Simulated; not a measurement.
# The self-interstitial Ga_i (8-fold void) in ZnGa2S4 (P-42m) at charge +2, part 2 of 2

Aim: the structure, spin and electronic states of Ga_i (8-fold void) in ZnGa2S4 (P-42m) with charge +2. The model is a cell of 56 host atoms with 1 Ga put in.

Plane-wave PAW DFT, PBEsol; relaxation and single points of a defect supercell at fixed charge in a uniform background.

So far: Set-up; Relaxation, PBEsol.

### 3. Single point

Level of this step: plane-wave PAW DFT, PBEsol; single point of a charged defect supercell on the structure relaxed with PBEsol.

This run also reports how far each state near the gap is spread, and the spin density at the nuclei.

Input file qp2_M1.point/input.yaml:

```yaml
crystal:
  checkpoint: "../qp2_M1.relax.run"
  host: checkpoint
total_charge: 2
basis:
  ecutwfc: 420
  xc_grid: 2
hamiltonian:
  xc: pbesol
kpoints:
  mp_grid: { grid: [1, 1, 1], shift: [0.25, 0.25, 0.25] }
magnetization:
  spin_polarized: true
  initial_magnetization: 1
  spin_locking: { lock_magnetization: hard }
scf:
  occupations: { method: fixed }
  max_iter: 60
output:
  forces: true
  eigenvalues: true
  charged_corrections:
    epsilon: [6.37, 6.37, 6.3]
    static_epsilon: [9.81, 9.81, 9.2]
    defect_position: [0.0, 1.0, 0.25]
  eigenstates: { localisation: true }
  populations: true
  efg: {}
checkpoint:
  read: "../qp2_M1.relax.run"
  write: "../qp2_M1.point.run"
  compress: false
  write_wavefunctions: false
  write_every: 100000
```

Launch:

```console
dft run input.yaml --threads 4 --pin off --max-ram 6594MiB --backend cpu --events-out ev --progress --plain --runs-dir out
```

Numbers of over 12 decimals in the logs are rounded to 6 here.

The program printed:

```text
[...]
crystal.checkpoint: the structure is that of <dir>, a `relax` run, at its step 8: its result, under pbesol at a charge of 2 e; 57 atoms read, 0 with a starting moment; crystal.structure_sha256 for this input is
[...]
Crystal: 57 atoms, lattice volume = 1133.260 Å³
Basis set: ecut = 420 eV, 22207 PW (Γ), exchange–correlation on 144×144×144 points (8 copies of the dense FFT grid, shifted against one another)
Bands: 311, of which v1, the nominal top of the filled ones, is band 254 counted from 1 (253 counted from 0)
Symmetry: 1 space group operations
[...]
k-points: 1
[...]
Starting moments: Σ|m| = 1 μB on 57 of 57 sites; this step starts from the density that it was given
[...]
SCF iter   1: F=—  HF=-118251.634469 eV  |F-HF|=—  |Δ(HF+E_count)|=         —  Δρ=1.51e-6 (↑1.50e-6 ↓1.51e-6)  dr2=8.98e-8  dr2_m=3.75e-10  M=1.000 μB ∫|m|=1.142 μB  β_m=0.30  ethr=5.60e-11  ⟨swp⟩=3.5  Hψ=1529  notcnv=0
[...]
SCF iter   2: F=-118251.634469 eV  HF=-118251.634469 eV  |F-HF|=8.41e-9  |Δ(HF+E_count)|=   1.06e-8  Δρ=9.10e-7 (↑8.98e-7 ↓9.10e-7)  dr2=4.29e-8  dr2_m=2.27e-10  M=1.000 μB ∫|m|=1.142 μB  ethr=1.77e-11  ⟨swp⟩=3.0  Hψ=1642  notcnv=0
SCF 1 converged in 2 iterations: F = -118251.634469 eV  dr2 = 4.29e-8
[...]
SCF converged after 2 iterations
Magnetization: 1.0000 μB (254.0000 up, 253.0000 down)
Absolute magnetization: 1.0893 μB (∫|ρ↑−ρ↓|, with the PAW one-centre terms)
[...]
Per-site moments (μB) at R_I (Å): [(0.00881601, 0.924073), (0.020335, 0.921397), (0.020628, 0.921187), [... 54 left out ...]
Free energy (F): -118251.634469 eV
[...]
Internal energy: -118251.634469 eV  (E = F + TS)
E sigma→0 (E₀):  -118251.634469 eV
Fermi energy:    8.097155 (↑ 8.097155, ↓ 5.880401) eV
[...]
--- Forces (eV/Å), atoms counted from 1 ---
  atom   1  Zn    -0.00698516    -0.01046255    -0.01135053
  atom   2  Ga     0.00085246    -0.00547500     0.00391981
  atom   3  Ga    -0.00627204     0.00051282    -0.00419449
  [... 1 atom left out ...]
  atom   5  S      0.00695106     0.00529603     0.00365439
  [... 10 atoms left out ...]
  atom  16  Ga     0.00182977     0.00424710    -0.00057344
  [... 3 atoms left out ...]
  atom  20  S      0.00056829    -0.00088637     0.00671894
  [... 10 atoms left out ...]
  atom  31  Ga     0.00031964    -0.00324039    -0.00696724
  [... 3 atoms left out ...]
  atom  35  S      0.00295392     0.00392548     0.00692528
  [... 10 atoms left out ...]
  atom  46  S     -0.00126906    -0.00262869     0.00125999
  [... 10 atoms left out ...]
  atom  57  Ga     0.00010565     0.00312741    -0.00963948
  max |Σ_I F_I| component: 1.58e-5 eV/Å
--- PAW observables at the nuclei: V_zz in 10²¹ V/m², potentials from the cell's mean, atoms counted from 1 ---
  atom   1  Zn V_zz =    -7.742969   η = 0.8138   by run symmetry: allowed
            electrostatic potential = -3941.294668 V   contact ρ = 166271.284014 e/Å³   contact ρ_s (e/Å³): all electrons +1.268536, valence +1.251313
  atom   2  Ga V_zz =   -10.341294   η = 0.5965   by run symmetry: allowed
[...]
atom   3  Ga V_zz =   -10.364957   η = 0.5971   by run symmetry: allowed
[...]
atom   5  S  V_zz =    -1.966678   η = 0.9659   by run symmetry: allowed
[...]
atom  16  Ga V_zz =   -10.946925   η = 0.6709   by run symmetry: allowed
[...]
atom  20  S  V_zz =    -3.754319   η = 0.6955   by run symmetry: allowed
[...]
atom  31  Ga V_zz =   -10.881766   η = 0.6638   by run symmetry: allowed
[...]
atom  35  S  V_zz =    -3.732627   η = 0.7095   by run symmetry: allowed
[...]
atom  46  S  V_zz =    -4.252459   η = 0.1585   by run symmetry: allowed
[...]
atom  57  Ga V_zz =    +0.635300   η = 0.1908   by run symmetry: allowed
[...]
F Makov-Payne    = n/a  (the rows are of the electrons' constant alone; dft place-levels tells what screens the charge)
[...]
--- Band table (eV) ---
[...]
--- Löwdin populations: 57 sites ---
  site symbol       q [e]    m [muB]
     0     Zn     10.7107     0.0145
     1     Ga     12.7138     0.0463
     2     Ga     12.7140     0.0469
  [... 1 atom left out ...]
     4      S      6.1841     0.0074
  [... 10 atoms left out ...]
    15     Ga     12.7474     0.1263
  [... 3 atoms left out ...]
    19      S      6.1832     0.0109
  [... 10 atoms left out ...]
    30     Ga     12.7460     0.1228
  [... 3 atoms left out ...]
    34      S      6.1829     0.0108
  [... 10 atoms left out ...]
    45      S      6.1788     0.0288
  [... 10 atoms left out ...]
    56     Ga     12.8156     0.0872
  spilling = 0.006496 (of n_electrons = 507.000000)
```

Elapsed: 29 s, on 4 threads of Intel Xeon Platinum 8488C (Sapphire Rapids), shared host; peak memory 3.4 GiB; 1.8 min of CPU time.

From eigenstates.tsv, first k-point; energies on the run's zero. The participation number counts the atoms that a state is spread over, of 57; bands count from 0.

```csv
spin,band,energy (eV),occupation,participation,largest share on,share
down,247,5.538,1.00,21.7,S7,0.10
down,248,5.546,1.00,10.1,S54,0.27
down,249,5.591,1.00,21.2,S26,0.09
down,250,5.711,1.00,36.5,S47,0.05
down,251,5.808,1.00,9.3,S41,0.19
down,252,5.880,1.00,11.8,S55,0.14
down,253,8.209,0.00,26.9,Ga16,0.08
down,254,8.523,0.00,32.5,Ga2,0.07
down,255,8.759,0.00,38.1,Ga31,0.06
down,256,8.934,0.00,39.9,Ga57,0.06
down,257,8.935,0.00,38.8,Ga3,0.06
up,248,5.539,1.00,9.9,S54,0.28
up,249,5.583,1.00,20.9,S26,0.09
up,250,5.703,1.00,36.1,S47,0.05
up,251,5.802,1.00,9.2,S41,0.20
up,252,5.875,1.00,11.3,S55,0.14
up,253,8.097,1.00,23.9,Ga16,0.10
up,254,8.459,0.00,27.8,Ga2,0.09
up,255,8.707,0.00,33.8,Ga31,0.07
up,256,8.903,0.00,35.7,Ga2,0.06
up,257,8.910,0.00,38.1,Ga57,0.07
up,258,9.083,0.00,42.9,Ga3,0.06
```

Under PBEsol at one point at (¼, ¼, ¼), the highest filled state is spin up, spread over 24 of 57 atoms, and the lowest empty one, 0.11 eV above it, is spin down, spread over 27 of 57 atoms.

Löwdin populations of the atoms near the centre, and their excess over far atoms of the same element, which can also hold differences between inequivalent host sites (the log counts sites from 0):

```csv
atom,distance from the centre (Å),electrons,excess
Ga57,0.04,12.816,0.066
S5,2.26,6.184,-0.140
S35,2.28,6.183,-0.141
S20,2.28,6.183,-0.141
S46,2.30,6.179,-0.145
Ga2,2.90,12.714,-0.036
Ga3,2.90,12.714,-0.036
Ga31,2.92,12.746,-0.004
```

The largest moments in the atoms' spheres: Ga16 0.05, Ga31 0.05, Ga57 0.04, S19 0.03, S33 0.03, S49 0.02 μB.

Contact couplings A = (2/3) μ0 ge μB gN μN ρs / (2S h), for each element's most abundant magnetic isotope:

```csv
atom,isotope,distance from the centre (Å),contact spin density (e/Å³),A (MHz)
Ga16,69Ga,2.93,9.50,1514.8
Ga31,69Ga,2.92,9.18,1464.3
Ga57,69Ga,0.04,8.74,1392.7
Ga3,69Ga,2.90,3.49,555.9
Ga2,69Ga,2.90,3.43,547.2
Ga30,69Ga,5.79,0.848,135.2
Ga17,69Ga,5.79,0.822,131.1
Ga9,69Ga,5.92,0.726,115.8
Ga10,69Ga,5.93,0.713,113.7
Ga51,69Ga,7.85,0.582,92.8
```

From the caveats of place-levels on the PBEsol run of this state at one point at (¼, ¼, ¼), each cut to its opening words:

- charge +2 (1 μB): how wide its charge is, is not read beside other atoms or cores, and a band state would take no correction
- charge +2 (1 μB): flagged: stability check not made

### 4. Outcome

| Quantity | Value |
| --- | --- |
| charge | +2 |
| total moment | 1.00 μB, locked in the input |
| energy gained in the first finished relaxation of this state as set up | 2.54 eV, from the start as set up |
| largest displacement from the places given at the start | 0.35 Å |
| neighbours of Ga57 | S 2.27, S 2.28, S 2.28, S 2.29, Ga 2.90, Ga 2.90, Ga 2.92, Ga 2.92, Zn 2.93, Zn 2.95 Å |
| highest filled state at the first k-point | spin up, spread over 24 of 57 atoms |
| lowest empty state at the first k-point | 0.11 eV above it, spin down, spread over 27 of 57 atoms |

What this shows: At charge +2 the cell relaxes by 2.54 eV from its start (a figure that depends in part on that start) in its first finished relaxation; after the last one (PBEsol) atoms stand up to 0.35 Å from the places given at the start; at the first k-point the highest filled state is spread over 24 of 57 atoms and the lowest empty one lies 0.11 eV above it. place-levels (PBEsol) holds charge +2 at 1 μB, and puts (+3/+2) at 1.27 eV (no change of the lowest state) and (+2/+1) at 0.44 eV (no change of the lowest state) above the valence top, with a gap of 2.02 eV. The energy fell by 2.539 eV from the randomly displaced start; against the sites as typed, Ga16 ends farthest off, by 0.35 Å. Under PBEsol the spin or a carrier reads as spread out; as far as it is, those hyperfine couplings shrink as the cell grows and aren't those of a centre alone. Limits: one k-point off the zone centre stands for the whole zone; PBEsol makes the gap too small and tends to spread out bound carriers.

[Logs are printed without paths, hosts, clocks, repeated set-up lines and the standing remarks that a program may print on its own settings, such as how far it seeks lower states.]

[Hosts, paths, dates, database ids (printed as entryN), source tags and the programs' standing remarks are cut or masked in the printed files.]

[A defect's name tells the site on which it was built; relaxed atoms can leave that site.]

[For some hosts the program warned that the k-mesh of the response run may be too coarse for force constants and the static dielectric constant; such warnings are not shown here.]
